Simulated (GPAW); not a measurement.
### Dielectric function and optical constants of NaScSe2

Symmetry: R-3m, No. 166, trigonal system. Conventional cell: a = 3.919 Å, b = 3.919 Å, c = 20.708 Å, α = 90.00°, β = 90.00°, γ = 120.00°. Nearest to Se lie 3 Sc at 2.72 Å and 3 Na at 2.98 Å. Sc has 6 Se at 2.72 Å nearest. Nearest to Na lie 6 Se at 2.98 Å. Farther neighbours and most contacts between anions are not listed.

```yaml
method: DFT, PBE, plane-wave PAW (GPAW data sets), scalar-relativistic, RPA, optical limit (and 2 further levels or steps)
program: GPAW 26.7.0
settings_of_one_run: response mesh 9×9×9, line width 0.15 eV, local field cutoff 60 eV, cutoff 500 eV, RPA kernel
cost: 3 runs, 20 min in all on 1 thread of Arm Neoverse V1, shared host (the runs of this entry)
notes: In this version of GPAW the matrix elements of the optical limit are incomplete, which can lower ε − 1 by up to a tenth where first-row anions or d states rule, and shift it by more in d metals. Excitons and phonon-assisted transitions are missing; PBE gaps are as a rule too small, which pulls the onset down and ε∞ up. Distinct maxima of Im ε, read by a parabola through the highest points, lie at 2.57 eV (8.7), 3.18 eV (5.7), 4.29 eV (7.7) and 5.00 eV (6.7) for E ∥ x.
electronic_dielectric_constant_eps_infinity_mean_over_x_y_and_z_by_symmetry_where_fewer_were_run_rpa: 6.46
main_peak_of_im_epsilon_first_axis: 2.57 eV
centre_of_weight_of_the_strongest_loss_peak_in_the_window_first_axis: 16.5 eV
```

At this level (PBE, RPA) NaScSe2 has a mean ε∞ = 6.46 and n = 2.78 at 1550 nm (E ∥ x), and Im ε peaks at 2.6 eV (E ∥ x). On the mesh the gap is 1.29 eV and the least direct gap 1.94 eV, so on this mesh the band edges lie at different points.

[Machine, clock and banner lines and Python warnings are left out of the logs.]

[Logs are printed without paths, hosts, clocks, repeated set-up lines and the standing remarks that a program may print on its own settings, such as how far it seeks lower states.]

[Hosts, paths, dates, database ids (printed as entryN), source tags and the programs' standing remarks are cut or masked in the printed files.]
